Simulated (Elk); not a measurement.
# GdNi: which magnetic order is lowest

Wanted: the moments of GdNi and the energy of each order that was tried.

Program: Elk 11.2.3 (patched build). Level of theory: PBE with U = 6.00 eV on Gd f; all-electron APW+lo, Dirac cores, scalar-relativistic bands. Results are calculated unless marked as measured.

## 1. The structure

The structure is orthorhombic, space group Cmcm (No. 63). The conventional cell has a = 3.778 Å, b = 10.365 Å, c = 4.221 Å, α = 90.00°, β = 90.00°, γ = 90.00°. Nearest to Gd lie 7 Ni at 2.90 to 2.99 Å. Nearest to Ni lie 2 Ni at 2.58 Å and 7 Gd at 2.90 to 2.99 Å. Farther neighbours are not listed.

## 2. Run 1 (ferro ++++)

Parallel moments need no larger cell; this start tests for a ferromagnetic state only. A Hubbard term is added for the open shell, at a value in common use.

Moments are seeded by fields in the spheres (the last three columns under atoms), set against the wanted direction and reduced each loop.

elk.in

```
tasks
  0
  33
  73

xctype
  20

rgkmax
  7.0

nempty
  8

swidth
  0.001837

reducebf
  0.6

epsengy
  1e-05

maxscl
  100

lmaxi
  3

spinpol
  .true.

sppath
  './'

avec
  3.56969264942 -9.79350564087 0.00000000000
  3.56969264942 9.79350564087 0.00000000000
  0.00000000000 0.00000000000 7.97653397205

atoms
  2
  'Gd.in'
  2
  0.8600000000 0.1400000000 0.2500000000   0.000000 0.000000 -0.500000
  0.1400000000 0.8600000000 0.7500000000   0.000000 0.000000 -0.500000
  'Ni.in'
  2
  0.5720000000 0.4280000000 0.2500000000   0.000000 0.000000 -0.100000
  0.4280000000 0.5720000000 0.7500000000   0.000000 0.000000 -0.100000

ngridk
  10 10 10

dft+u
  1 1
  1 3 0.220496 0.000000

plot3d
  0 0 0
  1 0 0
  0 1 0
  0 0 1
  28 28 22
```

Command:

```
$ OMP_NUM_THREADS=8 elk
```

Numbers of over 12 decimals in the logs are rounded to 6 here.

Log:

```text
Warning(init1): few empty states an atom for a second variation :    8.000000000
 they are its basis, with spin, DFT+U, afieldc (12 by default), in Hartree-Fock and RDMFT; 30 and more for pressures
Warning(gndstate): core states of species 2 leak from the muffin-tin :   0.2793982944E-03
Warning(gndstate): forces or DFT+U at lmaxo under 8 : 6
  [figures from our tests cut]: type lmaxo 8 and lmaxapw 10

--- INFO.OUT ---
┌─────────────────────────┐
│ Elk code version 11.2.3 │
└─────────────────────────┘

All units are atomic (Hartree, Bohr, etc.)

┌─────────────────────────────────────────────────┐
│ Ground-state run starting from atomic densities │
└─────────────────────────────────────────────────┘

Lattice vectors :
   3.569692649      -9.793505641       0.000000000
   3.569692649       9.793505641       0.000000000
   0.000000000       0.000000000       7.976533972

Reciprocal lattice vectors :
  0.8800737100     -0.3207832587       0.000000000
  0.8800737100      0.3207832587      -0.000000000
  -0.000000000       0.000000000      0.7877087127

Unit cell volume      :    557.7161460
Brillouin zone volume :   0.4447606819

Muffin-tin inner radius fraction :   0.1000000000E-01

Nuclei treated as point charges

Species : 1 (Gd)
 parameters loaded from : Gd.in
 name : gadolinium
 nuclear charge    :   -64.00000000
 electronic charge :    64.00000000
 atomic mass :    286649.2145
 muffin-tin radius :    2.800000000
 number of radial points in muffin-tin :   1393
 inner part over the whole radius :   0.9992705866E-02
 number on inner part of muffin-tin    :    998
 approximate nuclear radius :   0.9600684756E-04
 number of mesh points to nuclear radius :    511
 atomic positions (lattice), magnetic fields (Cartesian) :
  1 :   0.36000000  0.14000000  0.25000000    0.00000000  0.00000000 -0.50000000
  2 :  -0.36000000 -0.14000000 -0.25000000    0.00000000  0.00000000 -0.50000000

Species : 2 (Ni)
 parameters loaded from : Ni.in
 name : nickel
 nuclear charge    :   -28.00000000
 electronic charge :    28.00000000
 atomic mass :    106991.5231
 muffin-tin radius :    2.400000000
 number of radial points in muffin-tin :    993
 inner part over the whole radius :   0.9944305101E-02
 number on inner part of muffin-tin    :    701
 approximate nuclear radius :   0.7325707712E-04
 number of mesh points to nuclear radius :    335
 atomic positions (lattice), magnetic fields (Cartesian) :
  1 :   0.07200000  0.42800000  0.25000000    0.00000000  0.00000000 -0.10000000
  2 :  -0.07200000 -0.42800000 -0.25000000    0.00000000  0.00000000 -0.10000000

Total number of atoms per unit cell :    4
Total muffin-tin volume :    299.7163167
 ratio of muffin-tin to unit cell volume :   0.5373993901

Spin treatment :
 spin-polarised
 global magnetic field (Cartesian) :    0.000000000       0.000000000       0.000000000
 collinear magnetisation in z-direction

Number of Bravais lattice symmetries :    8
Number of crystal symmetries         :    8
Crystal has inversion symmetry
Real symmetric eigensolver will be used

k-point grid :     10    10    10
k-point offset :    0.000000000       0.000000000       0.000000000
k-point set is reduced with full crystal symmetry group
Total number of k-points :      186

Muffin-tin radius times maximum |G+k| :    7.000000000
 using average radius
Maximum |G+k| for APW functions       :    2.692307692
Maximum (1/2)|G+k|²                   :    3.624260355
Maximum |G| for potential and density :    12.00000000
Constant for pseudocharge density :    8
 order of it for each species :   15  15
 order of it for pair densities of each species (exact exchange by exxq0 0: 15) :   11   8
Radial integration step length :    1

G-vector grid sizes :     40    40    32
Number of G-vectors :    16295

Maximum angular momentum used for
 APW functions            :    8
 outer part of muffin-tin :    6
 inner part of muffin-tin :    3

Total nuclear charge    :   -184.0000000
Total core charge       :    116.0000000
Total valence charge    :    68.00000000
Total excess charge     :    0.000000000
Total electronic charge :    184.0000000

Effective Wigner radius, rₛ :   0.8977779372

Number of empty states         :     32
Total number of valence states :    134
Total number of core states    :    116

Third-order local-orbitals added for an l without core states : T
Total number of local-orbitals :    112

Exchange-correlation functional :     20     0     0
 Perdew-Burke-Ernzerhof, Phys. Rev. Lett. 77, 3865 (1996)
 gradient requirement :    1
 generalised gradient approximation (GGA)

DFT+U calculation
 fully localised limit (FLL)
 see Phys. Rev. B 52, R5467 (1995)
 species : 1 (Gd), l = 3, U =   0.22049600, J =   0.00000000

Smearing type :    3
 Fermi-Dirac
Smearing width :   0.1837000000E-02
Effective electronic temperature (K) :    580.0787206

Mixing type :    3
 Broyden mixing, J. Phys. A: Math. Gen. 17, L317 (1984)

Kohn-Sham potential initialised from atomic data

┌──────────────────────────────┐
│ Self-consistent loop started │
└──────────────────────────────┘

┌─────────────────┐
│ Loop number : 1 │
└─────────────────┘

Energies :
 Fermi                       :     0.145138
 sum of occupied eigenvalues :     -15659.913880992
 electron kinetic            :      27700.620076884
 core electron kinetic       :      26951.656847291
 Coulomb                     :     -52674.525983196
 Coulomb potential           :     -42509.537205035
 nuclear-nuclear             :     -2549.2371197467
 electron-nuclear            :     -57802.235325625
 Hartree                     :      7676.9464621754
 Madelung                    :     -31419.757380679
 xc potential                :     -849.79962977937
 xc effective B-field        :     -1.331941
 external B-field            :      0.000000
 exchange                    :     -619.21655108360
 correlation                 :     -9.959299
 DFT+U                       :      1.514599
 electron entropic           :    -0.69777316133086E-03
 total energy                :     -25601.567855541
 (external B-field energy excluded from total)

Density of states at Fermi energy :    62.56193638
 (states/Hartree/unit cell)

Estimated indirect band gap :   0.2177343809E-03
 from k-point 86 to k-point 6
Estimated direct band gap   :   0.2944913075E-02
 at k-point 105

Charges :
 core                        :    116.0000000
 valence                     :    68.00000000
 interstitial                :    4.611438618
 muffin-tins (core leakage)
  species : 1 (Gd)
   atom 1                    :    61.69177228     (  0.1006509263E-04)
   atom 2                    :    61.69177228     (  0.1006509263E-04)
  species : 2 (Ni)
[...]
total in muffin-tins        :    179.3885614
 total calculated charge     :    183.9981154
 total charge                :    184.0000000
 error                       :   0.1884568299E-02

Moments :
 interstitial                :   0.1510116986
 muffin-tins
  species : 1 (Gd)
   atom 1                    :    6.941466170
   atom 2                    :    6.941466170
  species : 2 (Ni)
   atom 1                    :   0.4502679217
   atom 2                    :   0.4502679217
 total in muffin-tins        :    14.78346818
 total moment                :    14.93447988

┌─────────────────┐
│ Loop number : 2 │
└─────────────────┘

Energies :
 Fermi                       :     0.147610
 sum of occupied eigenvalues :     -15661.140228945
 electron kinetic            :      27697.708513605
 core electron kinetic       :      26951.207060552
 Coulomb                     :     -52674.290096027
 Coulomb potential           :     -42509.871660048
 nuclear-nuclear             :     -2549.2371197467
 electron-nuclear            :     -57801.413331054
 Hartree                     :      7676.3603547733
 Madelung                    :     -31419.354266003
 xc potential                :     -847.67001748264
 xc effective B-field        :     -1.359587
 external B-field            :      0.000000
 exchange                    :     -619.18893138871
 correlation                 :     -9.957898
 DFT+U                       :      1.523833
 electron entropic           :    -0.62881642226845E-03
 total energy                :     -25604.205208394
 (external B-field energy excluded from total)

Density of states at Fermi energy :    56.08787908
 (states/Hartree/unit cell)

Estimated indirect band gap :   0.1262759277E-03
 from k-point 158 to k-point 185
Estimated direct band gap   :   0.6163729556E-02
 at k-point 10

Charges :
 core                        :    116.0000000
 valence                     :    68.00000000
 interstitial                :    4.634297860
 muffin-tins (core leakage)
  species : 1 (Gd)
   atom 1                    :    61.69102463     (  0.1004917713E-04)
   atom 2                    :    61.69102463     (  0.1004917713E-04)
  species : 2 (Ni)
   atom 1                    :    27.99182644     (  0.2705719446E-03)
   atom 2                    :    27.99182644     (  0.2705719446E-03)
 total in muffin-tins        :    179.3657021
 total calculated charge     :    183.9981088
 total charge                :    184.0000000
 error                       :   0.1891159500E-02

Moments :
 interstitial                :   0.1678150194
 muffin-tins
  species : 1 (Gd)
   atom 1                    :    7.011466429
   atom 2                    :    7.011466429
  species : 2 (Ni)
   atom 1                    :   0.4434698341
   atom 2                    :   0.4434698341
 total in muffin-tins        :    14.90987253
 total moment                :    15.07768755

RMS change in Kohn-Sham potential (target) :    5.517007864     (  0.1000000000E-05)
Absolute change in total energy (target)   :    2.637352853     (  0.1000000000E-04)

[... loops 3 to 21 left out ...]

┌──────────────────┐
│ Loop number : 22 │
└──────────────────┘

Energies :
 Fermi                       :     0.263173
 sum of occupied eigenvalues :     -15644.302247280
 electron kinetic            :      27691.216321941
 core electron kinetic       :      26952.835306280
 Coulomb                     :     -52667.577994158
 Coulomb potential           :     -42515.719966968
 nuclear-nuclear             :     -2549.2371197467
 electron-nuclear            :     -57782.390720070
 Hartree                     :      7664.0498456580
 Madelung                    :     -31409.718010674
 xc potential                :     -818.41242278831
 xc effective B-field        :     -1.386178
 external B-field            :      0.000000
 exchange                    :     -618.00215109220
 correlation                 :     -9.951887
 DFT+U                       :      1.530404
 electron entropic           :    -0.89449130658962E-03
 total energy                :     -25602.786200306
 (external B-field energy excluded from total)

Density of states at Fermi energy :    80.18678169
 (states/Hartree/unit cell)

Estimated indirect band gap :   0.2407640180E-03
 from k-point 8 to k-point 103
Estimated direct band gap   :   0.2029667980E-02
 at k-point 134

Charges :
 core                        :    116.0000000
 valence                     :    68.00000000
 interstitial                :    5.244567391
 muffin-tins (core leakage)
  species : 1 (Gd)
   atom 1                    :    62.08633657     (  0.9673523969E-05)
   atom 2                    :    62.08633657     (  0.9673523969E-05)
  species : 2 (Ni)
   atom 1                    :    27.29137974     (  0.2793983725E-03)
   atom 2                    :    27.29137974     (  0.2793983725E-03)
 total in muffin-tins        :    178.7554326
 total calculated charge     :    183.9981961
 total charge                :    184.0000000
 error                       :   0.1803942751E-02

Moments :
 interstitial                :   0.5758088371
 muffin-tins
  species : 1 (Gd)
   atom 1                    :    7.229350278
   atom 2                    :    7.229350278
  species : 2 (Ni)
   atom 1                    :  -0.1150072924
   atom 2                    :  -0.1150072924
 total in muffin-tins        :    14.22868597
 total moment                :    14.80449481

RMS change in Kohn-Sham potential (target) :   0.9597091851E-06 (  0.1000000000E-05)
Absolute change in total energy (target)   :   0.2693552233E-05 (  0.1000000000E-04)

Convergence targets achieved

┌──────────────────┐
│ Loop number : 23 │
└──────────────────┘

Energies :
 Fermi                       :     0.263173
 sum of occupied eigenvalues :     -15644.302304658
 electron kinetic            :      27691.216302305
 core electron kinetic       :      26952.835285107
 Coulomb                     :     -52667.578017515
 Coulomb potential           :     -42515.719968212
 nuclear-nuclear             :     -2549.2371197467
 electron-nuclear            :     -57782.390764326
 Hartree                     :      7664.0498665576
 Madelung                    :     -31409.718033409
 xc potential                :     -818.41245847580
 xc effective B-field        :     -1.386180
 external B-field            :      0.000000
 exchange                    :     -618.00215380549
 correlation                 :     -9.951887
 DFT+U                       :      1.530404
 electron entropic           :    -0.89450891304401E-03
 total energy                :     -25602.786245844
 (external B-field energy excluded from total)

Density of states at Fermi energy :    80.18906476
 (states/Hartree/unit cell)

Estimated indirect band gap :   0.2395998825E-03
 from k-point 8 to k-point 103
Estimated direct band gap   :   0.2030398032E-02
 at k-point 134

Charges :
 core                        :    116.0000000
 valence                     :    68.00000000
 interstitial                :    5.244566827
 muffin-tins (core leakage)
  species : 1 (Gd)
   atom 1                    :    62.08633637     (  0.9673523799E-05)
   atom 2                    :    62.08633637     (  0.9673523799E-05)
  species : 2 (Ni)
   atom 1                    :    27.29138022     (  0.2793982944E-03)
   atom 2                    :    27.29138022     (  0.2793982944E-03)
 total in muffin-tins        :    178.7554332
 total calculated charge     :    183.9981961
 total charge                :    184.0000000
 error                       :   0.1803943404E-02

Moments :
 interstitial                :   0.5758276805
 muffin-tins
  species : 1 (Gd)
   atom 1                    :    7.229362521
   atom 2                    :    7.229362521
  species : 2 (Ni)
   atom 1                    :  -0.1150421937
   atom 2                    :  -0.1150421937
 total in muffin-tins        :    14.22864065
 total moment                :    14.80446834

┌──────────────────────────────┐
│ Self-consistent loop stopped │
└──────────────────────────────┘

Warning : core states of species 2 leak from the muffin-tin :   0.2793982944E-03

Warning : forces or DFT+U at lmaxo under 8 : 6

Wrote STATE.OUT
```

Run time: 15 min. Hardware: 8 threads of Arm Neoverse V2, shared host; peak memory 1.2 GiB.

Spin moment in the muffin-tin sphere by atom:

| atom | spin moment in the muffin-tin sphere (μB) |
| --- | --- |
| Gd1 | 7.23 |
| Gd2 | 7.23 |
| Ni3 | -0.12 |
| Ni4 | -0.12 |

Read from the output:

```yaml
density_of_states_at_the_fermi_level: 2.947 states/eV/cell
moment_between_the_spheres: 0.5758 μB
magnetization: 14.80 μB
final_state: ferromagnetic
```

The moments seeded on 2 Ni atoms fell under 0.15 μB.

After 23 cycles the largest moment stands at 7.23 μB.

[end of part 1 of 2]

[Logs and program files are shortened in this print: banners, set-up blocks, solver, clock and traceback lines can be left out without a mark of their own.]

[Logs are printed without paths, hosts, clocks, repeated set-up lines and the standing remarks that a program may print on its own settings, such as how far it seeks lower states.]

[Hosts, paths, dates, database ids (printed as entryN), source tags and the programs' standing remarks are cut or masked in the printed files.]

[Where a cell is said to come from a database of computed structures, the database is the Materials Project.]
